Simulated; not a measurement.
## Angle-resolved view of the (100) face of fcc Rh (8-atom slab)

How far below the vacuum do the levels of the (100) face of fcc Rh (8-atom slab) lie, and where along the normal do they sit?

Method: DFT, PBEsol, plane-wave PAW, default files, scalar-relativistic.

Report form: the programs' logs are mostly left out.

**1. Set-up**

The cell holds 8 atoms: 8 Rh. Its edges and angles: a = 2.684 Å, b = 3.796 Å, c = 26.285 Å, α = 90.0°, β = 90.0°, γ = 135.0°. It derives from Rh. How the cell was made: stoichiometric; both faces alike. Regions: L1, 1 atom (1 Rh); L2, 1 atom (1 Rh); L3, 1 atom (1 Rh); mid, 2 atoms (2 Rh); rest, 3 atoms (3 Rh). Vacuum lies along c.

**2. Relaxation**

Levels and vacuum steps follow bond lengths, so the atoms are relaxed first. 2 atoms are held to stand for the bulk.

The input, input.yaml:

```yaml
crystal:
  lattice:
    - [2.6839652093, 0.0, 0.0]
    - [-2.6839652093, 2.6839652093, 0.0]
    - [0.0, 0.0, 26.28495]
  atoms:
    - { symbol: Rh, position: [1.0, 1.0, 0.752710201] }
    - { symbol: Rh, position: [1.0, 0.5, 0.680507286] }
    - { symbol: Rh, position: [1.0, 1.0, 0.608304372] }
    - { symbol: Rh, position: [1.0, 0.5, 0.536101457] }
    - { symbol: Rh, position: [1.0, 1.0, 0.463898543] }
    - { symbol: Rh, position: [1.0, 0.5, 0.391695628] }
    - { symbol: Rh, position: [1.0, 1.0, 0.319492714] }
    - { symbol: Rh, position: [1.0, 0.5, 0.247289799] }
kpoints:
  mp_grid: { grid: [16, 16, 1] }
scf:
  occupations: { method: fermi_dirac, width: 0.05 }
  n_extra_bands: 8
hamiltonian:
  xc: pbesol
  pseudopotentials: { kind: paw }
output:
  forces: true
  write_potential: true
  volumetric_format: []
relax:
  f_tol: 0.03
  max_steps: 45
  constraints: [{ sites: [3, 4] }]
```

Launch:

```
$ dft run input.yaml --threads 4 --pin off --max-ram 12288MiB --backend cpu --events-out ev --progress --plain --runs-dir out
```

Elapsed: 32 s, on 4 threads of Arm Neoverse V2, shared host; peak memory 0.88 GiB; 2.1 min of CPU time.

The steps of the relaxation:

```tsv
step	energy less that of the first step (eV)	largest force component (eV/Å)
1	0.0000	0.7685
2	-0.0483	0.5050
3	-0.0812	0.0336
4	-0.0814	0.0052
```

Forces are held to the 16 operations that the run works with; a distortion that breaks them can't arise in this run.

The atoms that moved most (Å):

```tsv
atom	dx	dy	dz	length
Rh8	0.000	0.000	0.114	0.114
Rh1	0.000	0.000	-0.114	0.114
Rh2	0.000	0.000	-0.017	0.017
Rh7	0.000	0.000	0.017	0.017
Rh6	0.000	0.000	0.012	0.012
Rh3	0.000	0.000	-0.012	0.012
```

This step gave:

```
free energy               : -50707.4450 eV
energy at zero smearing   : -50707.3932 eV
smearing term TS          : 0.1036 eV
Fermi energy              : 10.76 eV
symmetry operations       : 16
work function, upper face : 5.215 eV
work function, lower face : 5.215 eV
```

The relaxation ends 10 meV an atom lower, with a largest force component of 0.0052 eV/Å on the free atoms.

**3. Bands by layer**

This is the main run. States are solved along the surface zone's path and weighed by where they lie along the normal, since photoemission sees the top layers.

The input, input.yaml:

```yaml
crystal:
  lattice:
    - [2.6839652093, 0.0, 0.0]
    - [-2.6839652093, 2.6839652093, 0.0]
    - [0.0, 0.0, 26.28495]
  atoms:
    - { symbol: Rh, position: [1.0, 1.0, 0.7483686322] }
    - { symbol: Rh, position: [1.0, 0.5, 0.6798656037] }
    - { symbol: Rh, position: [1.0, 1.0, 0.6078555876] }
    - { symbol: Rh, position: [1.0, 0.5, 0.536101457] }
    - { symbol: Rh, position: [1.0, 1.0, 0.463898543] }
    - { symbol: Rh, position: [1.0, 0.5, 0.3921444124] }
    - { symbol: Rh, position: [1.0, 1.0, 0.3201343963] }
    - { symbol: Rh, position: [1.0, 0.5, 0.2516313678] }
kpoints:
  mp_grid: { grid: [20, 20, 1] }
scf:
  occupations: { method: fermi_dirac, width: 0.05 }
  n_extra_bands: 8
hamiltonian:
  xc: pbesol
  pseudopotentials: { kind: paw }
output:
  forces: true
  write_potential: true
  volumetric_format: []
  efg: { contact_densities: true }
  dos:
    projected: true
    de: 0.05
    e_range: [-30, 12]
    method: { smearing: { sigma: 0.15, scheme: gaussian } }
  eigenstates:
    kpoints:
      - [0.5, 0.0, 0.0]
      - [0.45833333, 0.0, 0.0]
      - [0.41666667, 0.0, 0.0]
      - [0.375, 0.0, 0.0]
      - [0.33333333, 0.0, 0.0]
      - [0.29166667, 0.0, 0.0]
      # [... 29 more points ...]
      - [0.05555556, 0.05555556, 0.0]
      - [0.02777778, 0.02777778, 0.0]
    e_range: [-8.0, 4.0]
    unfold:
      supercell_matrix: [[1, 0, 0], [0, 1, 0], [0, 0, 1]]
      layers:
        axis: 3
        edges: [0.099453, 0.356139, 0.395492, 0.604508, 0.64386, 0.900547]
```

Wall time 23 s (4 threads); peak memory 1.1 GiB; 89 s of CPU time.

Numbers from this step:

```
free energy                                    : -50707.4501 eV
energy at zero smearing                        : -50707.4034 eV
smearing term TS                               : 0.09352 eV
Fermi energy                                   : 10.75 eV
zero of energy                                 : Fermi level
share of occupied states in no projected shell : 0.0116 of the occupied states in the window
DOS at the Fermi level                         : 11.41 states/eV/cell
work function, upper face                      : 5.226 eV
work function, lower face                      : 5.226 eV
```

A(k,E), total over k along the path and E. Zero: Fermi level.

Ten even steps from '0' (0.1 eV⁻¹) to '9' (13.7 eV⁻¹), each cell a mean:
```
564222445335544544445324453355
356324454334443344333334443444
447325444442223336333444454422
345645665542232246322456655423
134764557622332355432456576223
112665544433223342543344544431
211264333344334532355543333443
012135333366544522334543334664
002137634797556432355586348975
222334555568885432224545555688
012432222334787422114532223357
112552211223335433234442112233
234584111122113444444421111221
234664111121222455444421111222
445544322332112465544443223321
346324333432222456775343334322
564112434433223223322234343332
541011243223332000000113432333
210001122110110000000011221101
000001111100000000000011101000
000000111100000000000001011000
000000111000000000000001110000
```
Columns: k along the path (Å⁻¹) from 0 to 6.61 (not evenly spaced); rows upwards: E (eV) from -7.7 to 0.458.

A(k,E), top over k along the path and E. Zero: Fermi level.

Ten even steps from '0' (0.03 eV⁻¹) to '9' (3.03 eV⁻¹), each cell a mean:
```
675233657547765544445436575476
486435655445555345444455554555
668436545553324547554555454532
347865676643233368434557766432
125875778723333467743457787233
112765554554223452664455545532
221364333475444632267653334644
012255344488665521235754444886
002249644799887433344696458998
222454555557996432124555555579
012532233334677432125522333346
113552221223235444444432212232
235694111122113655566421111211
345775211222323565555531112223
655535422453112465555464234531
455323555533333446664345555333
553112444333333112211224443333
531001233222221000000122332222
210001122110000000000012221100
000000111100000000000001111000
000000111100000000000001110000
000000011000000000000000100000
```
Columns: k along the path (Å⁻¹) from 0 to 6.61 (not evenly spaced); rows upwards: E (eV) from -7.7 to 0.458.

A(k,E), middle over k along the path and E. Zero: Fermi level.

Values in eV⁻¹, 12 rows by 16 columns, each cell a mean:
```
2.39 2.22 1.06 1.94 2.06 1.70 2.16 2.03 2.46 2.20 2.14 1.63 1.88 2.06 1.70 2.16
1.66 2.53 1.67 2.46 2.52 1.94 1.51 1.42 1.11 2.13 0.87 1.83 2.43 2.52 1.94 1.51
1.44 2.53 2.53 2.73 2.91 1.98 1.42 1.40 1.73 2.05 1.26 1.96 2.83 2.91 1.98 1.42
0.89 1.05 2.88 2.06 1.99 1.78 1.86 1.88 1.86 1.45 2.12 1.93 1.92 1.99 1.78 1.86
0.46 1.02 1.71 2.70 2.21 4.25 2.57 2.34 2.20 1.57 2.96 2.86 2.78 2.21 4.25 2.57
0.81 1.46 1.81 1.77 2.05 2.53 4.20 3.84 2.06 1.11 1.37 2.81 1.82 2.05 2.53 4.20
1.07 2.06 3.16 1.17 0.95 1.40 1.68 2.03 2.04 1.60 1.79 2.23 1.23 0.95 1.40 1.68
1.31 2.66 2.93 1.06 0.83 0.98 1.04 1.26 2.41 2.56 2.18 1.98 1.00 0.83 0.98 1.04
2.42 2.79 1.69 1.82 1.44 1.78 1.26 1.28 2.97 3.31 3.41 2.19 1.81 1.44 1.78 1.26
2.91 1.00 0.72 1.87 2.22 1.64 1.79 1.66 0.49 0.83 0.47 0.87 1.86 2.22 1.64 1.79
0.61 0.15 0.36 0.66 0.77 0.65 0.28 0.25 0.12 0.14 0.12 0.34 0.70 0.77 0.65 0.28
0.12 0.07 0.08 0.67 0.63 0.24 0.08 0.08 0.06 0.07 0.06 0.08 0.64 0.63 0.24 0.08
```
Columns: k along the path (Å⁻¹) from 0 to 6.61 (not evenly spaced); rows upwards: E (eV) from -7.7 to 0.458.

Peaks of A(k,E) at the labelled points: for each region the eleven nearest the zero at most, each over 6 % of that point's highest, and the highest may be left out; weight and spread sum the levels within three half widths or 0.3 eV, so near peaks share levels. Peaks of the spectral function, the first 40 of 131 rows:

```tsv
point	weight on	E (eV)	A (1/eV)	weight near the peak	rms spread of levels (eV)
(½,0)	total	-5.58	8.494	8	0.224
(½,0)	total	-4.92	7.43	4	0.082
(½,0)	total	-4.12	4.859	2	0
(½,0)	total	-3	4.595	2	0
(½,0)	total	-1.78	4.726	2	0
(½,0)	total	-0.96	5.352	2	0
(½,0)	total	-0.44	8.588	4	0.052
(½,0)	total	0.18	6.621	6	0.184
(½,0)	top	-5.6	2.066	1.747	0.222
(½,0)	top	-4.86	2.441	1.358	0.081
(½,0)	top	-4.12	1.187	0.476	0
(½,0)	top	-3	1.041	0.448	0
(½,0)	top	-1.78	1.326	0.572	0
(½,0)	top	-0.96	0.919	0.273	0
(½,0)	top	-0.46	2.666	1.285	0.052
(½,0)	top	0.16	2.098	1.537	0.194
(½,0)	middle	-6.32	2.949	2.664	0.181
(½,0)	middle	-5.98	4.036	3.123	0.243
(½,0)	middle	-5.5	3.362	1.528	0.067
(½,0)	middle	-4.98	2.245	1.008	0.073
(½,0)	middle	-4.12	1.934	0.823	0
(½,0)	middle	-3	1.621	0.704	0
(½,0)	middle	-1.78	1.656	0.695	0
(½,0)	middle	-0.98	2.478	1.016	0
(½,0)	middle	-0.44	2.355	1.039	0.052
Γ	total	-5.42	6.544	4	0.201
Γ	total	-4.94	3.273	2	0.19
Γ	total	-4.28	2.891	1	0
Γ	total	-3.7	3.329	2	0.203
Γ	total	-3.1	8.544	6	0.17
Γ	total	-2.86	6.863	6	0.17
Γ	total	-2.32	5.788	3	0.214
Γ	total	-1.68	8.806	5	0.14
Γ	total	-0.9	10.98	8	0.202
Γ	total	-0.02	7.925	5	0.224
Γ	top	-5.42	2.235	1.403	0.193
Γ	top	-4.94	0.786	0.567	0.183
Γ	top	-4.28	0.555	0.168	0
Γ	top	-3.7	0.863	0.66	0.199
Γ	top	-3.12	1.706	1.439	0.197
```

The DOS has structure finer than the step of the table below, so its rows give means over 0.25 eV, whole bins alone (the curve runs from -9.78 to 0.225 eV). Peaks (eV: height): total -5.175: 13.2, -4.075: 11.8, -2.775: 18.0; Rh 4d -5.175: 11.4, -4.075: 11.1, -2.775: 16.9; Rh 5s -5.675: 1.93, -2.775: 0.806; Rh 5p* -4.075: 0.218, -2.775: 0.293, -2.075: 0.271, -1.375: 0.272.

* holds the states left over by the projection beside any projected weight of its own. DOS against E, zero at the Fermi level; means over each step; values in states/eV/cell:

```tsv
E (eV)	total	Rh 4d	Rh 5s	Rh 5p*
-8.50	0	0	2.5e-6	0
-8.25	0.00445	0	0.00442	2.5e-5
-8.00	0.0833	1.6e-4	0.0826	5.4e-4
-7.75	0.230	9.5e-4	0.227	0.00203
-7.50	0.326	0.00353	0.319	0.00421
-7.25	0.506	0.00998	0.488	0.00814
-7.00	0.579	0.0213	0.547	0.0111
-6.75	0.669	0.0467	0.608	0.0145
-6.50	1.15	0.263	0.864	0.0232
-6.25	2.85	1.70	1.12	0.0332
-6.00	6.40	4.72	1.62	0.0548
-5.75	10.0	8.06	1.89	0.0834
-5.50	12.4	10.5	1.86	0.109
-5.25	13.1	11.3	1.63	0.129
-5.00	12.7	11.2	1.34	0.144
-4.75	11.0	9.99	0.846	0.146
-4.50	9.98	9.09	0.724	0.161
-4.25	10.3	9.66	0.416	0.184
-4.00	10.7	10.0	0.438	0.192
-3.75	9.06	8.44	0.473	0.145
-3.50	9.98	9.26	0.557	0.165
-3.25	11.2	10.4	0.576	0.201
-3.00	15.1	14.1	0.697	0.264
-2.75	16.9	15.9	0.783	0.284
-2.50	13.0	12.1	0.667	0.244
-2.25	11.1	10.4	0.521	0.242
-2.00	11.6	10.8	0.523	0.259
-1.75	11.1	10.4	0.482	0.205
-1.50	11.4	10.7	0.513	0.220
-1.25	12.1	11.2	0.596	0.242
-1.00	12.3	11.6	0.505	0.186
-0.75	11.9	11.3	0.511	0.181
-0.50	11.4	10.7	0.532	0.186
-0.25	11.3	10.6	0.544	0.190
0.00	11.4	10.7	0.544	0.143
```

Sums over each group's atoms; a table of it gives point samples, which can step over narrow peaks. The DOS of the group by E, zero at the Fermi level; 7 of 10 lines; values in states/eV:

```tsv
E (eV)	other layers: Rh 4d	middle: Rh 4d	layer 1: Rh 4d	layer 2: Rh 4d	layer 3: Rh 4d	other layers: Rh 5s	middle: Rh 5s
-9.72	0	0	0	0	0	0	0
-9.32	0	0	0	0	0	0	0
-8.93	0	0	0	0	0	0	0
-8.53	0	0	0	0	0	0	0
-8.12	1.1e-5	0	3.9e-6	5.6e-6	0	0.00469	0.00749
-7.72	4.4e-4	1.3e-4	1.6e-4	1.9e-4	8.9e-5	0.0667	0.106
-7.33	0.00306	0.00178	7.6e-4	0.00153	7.7e-4	0.169	0.135
-6.92	0.00915	0.00847	0.00252	0.00378	0.00286	0.214	0.156
-6.53	0.0599	0.0613	0.00784	0.0284	0.0237	0.306	0.251
-6.12	0.953	1.11	0.0802	0.368	0.505	0.477	0.442
-5.72	3.04	2.25	0.299	1.30	1.44	0.672	0.575
-5.33	4.08	3.08	0.571	1.80	1.71	0.622	0.415
-4.92	4.09	2.83	1.01	1.97	1.11	0.477	0.184
-4.72	3.65	2.49	1.00	1.68	0.967	0.338	0.133
-4.33	3.37	2.11	1.10	1.29	0.977	0.184	0.0892
-3.92	3.33	2.50	0.976	1.18	1.17	0.176	0.0904
-3.52	3.35	2.61	0.977	1.07	1.30	0.209	0.147
-3.12	4.46	3.15	1.23	1.35	1.89	0.222	0.192
-2.73	6.00	4.04	1.79	2.05	2.17	0.285	0.226
-2.33	3.83	2.61	1.74	1.13	0.960	0.202	0.138
-1.93	4.17	2.46	2.04	0.884	1.24	0.200	0.134
-1.52	3.92	2.68	1.69	0.940	1.30	0.193	0.101
-1.12	4.37	2.45	1.84	1.13	1.40	0.225	0.0919
-0.72	4.44	2.29	1.91	1.27	1.26	0.214	0.0856
-0.33	4.21	2.30	1.91	1.29	0.998	0.211	0.0982
0.07	4.12	2.67	1.63	1.38	1.11	0.219	0.0867
```

This run's widths, added to any smearing of the DOS itself: Gaussian 0.1 eV, Lorentzian 0.05 eV plus 0.08 an eV of depth. The intensity by binding energy, zero at the Fermi level; values in % of the maximum within 13 eV:

```tsv
binding energy (eV)	21.2 eV	60 eV	1486.7 eV	5950 eV
-1.0	1.67	1.75	1.65	1.67
-0.5	2.90	3.08	2.86	2.88
0.0	42.3	46.1	41.4	41.2
0.5	81.1	91.0	78.6	77.9
1.0	85.0	91.9	83.2	82.4
1.5	79.0	83.9	77.8	77.4
2.0	79.9	87.9	77.9	77.3
2.5	87.3	90.7	86.5	86.5
3.0	91.4	90.3	91.7	91.9
3.5	67.4	66.0	67.8	68.4
4.0	67.0	67.0	67.0	67.3
4.5	65.2	65.6	65.4	67.0
5.0	68.3	66.1	69.6	73.8
5.5	58.2	52.8	60.8	67.4
6.0	31.8	28.0	34.0	40.6
6.5	10.9	9.77	12.1	16.6
7.0	4.62	4.30	5.31	8.40
7.5	2.67	2.53	3.09	5.05
8.0	1.79	1.70	1.99	2.93
8.5	1.30	1.24	1.39	1.79
9.0	1.00	0.956	1.05	1.27
9.5	0.797	0.764	0.833	0.978
```

Maxima picked by a test of local sharpness, so broad peaks and shoulders can be missing; peaks within 0.45 eV of a curve's cut are left out. Valence peaks, by row:

```tsv
photon energy (eV)	binding energy (eV)	height (% of the maximum within 13 eV)	main shell	its share (%)
21.2	5	68.37	Rh 4d	99.9
21.2	4.1	68.02	Rh 4d	99.92
21.2	2.8	100	Rh 4d	99.92
21.2	2.05	79.99	Rh 4d	99.91
21.2	0.9	85.93	Rh 4d	99.93
21.2	0.4	81.44	Rh 4d	99.92
60	4.85	66.78	Rh 4d	99.64
60	4.15	68.6	Rh 4d	99.81
60	2.8	100	Rh 4d	99.85
60	2.05	88.24	Rh 4d	99.86
60	0.9	93.19	Rh 4d	99.85
60	0.45	91.54	Rh 4d	99.84
1487	5.05	69.68	Rh 4d	97.81
1487	4.1	67.94	Rh 4d	98.95
1487	2.8	100	Rh 4d	99.05
1487	0.9	84.03	Rh 4d	99.17
1487	0.4	78.9	Rh 4d	99.08
5950	5.1	74.36	Rh 4d	87.38
5950	4.1	68.23	Rh 4d	93.94
5950	2.8	100	Rh 4d	94.5
5950	0.9	83.05	Rh 4d	95.21
5950	0.4	78.12	Rh 4d	94.7
```

The planar mean, electrostatic potential oscillates, so the rows of the table below give means over windows of 1.9 Å about each position, cut where the curve ends. Its maxima inside the range that stand out by 2 % of the span (Å: eV): 7.4: -4.84, 9.3: -3.37, 11.2: -3.44, 13.1: -3.24, 15.0: -3.44, 16.9: -3.37, 18.8: -4.84. Its minima: 6.6: -21.9, 8.5: -22.3, 10.4: -22.1, 12.1: -22.1, 14.2: -22.1, 15.9: -22.1, 17.8: -22.3, 19.7: -21.9.

From the Fermi level. Table of planar mean, electrostatic potential by z; means over each step:

z (Å), planar mean, electrostatic potential (eV) and a bar from the least value:
```
     0.95        5.2 ##############################
     2.85        5.2 ##############################
     4.75        4.2 ############################
     6.65      -12.8 #
     8.55      -13.4 
    10.45      -13.3 #
    12.35      -13.2 #
    14.25      -13.3 #
    16.15      -13.3 #
    18.05      -13.6 
    19.95      -11.5 ###
    21.85        4.8 #############################
    23.75        5.2 ##############################
    25.65        5.2 ##############################
```

Shapes are the site's partial DOS without matrix elements, which overweights lines from ligand s bands. Table of intensity, Rh L-beta2 by emission energy less the core level's binding energy, zero at the Fermi level; read off at these points:

```tsv
emission energy less the core level's binding energy (eV)	intensity, Rh L-beta2 (% of the unpolarised maximum)
-9.78	7.58
-9.47	8.45
-9.18	9.48
-8.88	10.7
-8.57	12.2
-8.28	14.1
-7.97	16.4
-7.67	19.3
-7.38	22.9
-7.08	27.5
-6.78	33.1
-6.47	39.9
-6.17	47.4
-5.88	55.4
-5.58	63.2
-5.28	70.2
-4.97	76.2
-4.67	81.1
-4.38	85.2
-3.98	89.9
-3.67	93.1
-3.38	96.0
-3.08	98.4
-2.77	99.7
-2.58	100.0
-2.48	99.9
-2.17	99.1
-1.88	97.3
-1.57	94.6
-1.27	91.0
-0.97	85.9
-0.68	79.2
-0.38	70.7
-0.07	60.9
0.03	57.5
0.23	50.8
0.53	41.4
0.82	33.4
1.12	27.1
1.43	22.2
```

(Part 1 of 2 ends here.)

[Logs are printed without paths, hosts, clocks, repeated set-up lines and the standing remarks that a program may print on its own settings, such as how far it seeks lower states.]

[Hosts, paths, dates, database ids (printed as entryN), source tags and the programs' standing remarks are cut or masked in the printed files.]

[Maps of the electrostatic potential energy from the program leave out the sawtooth potential of an applied field or a dipole correction, so their vacuum need not be flat; work functions include it.]
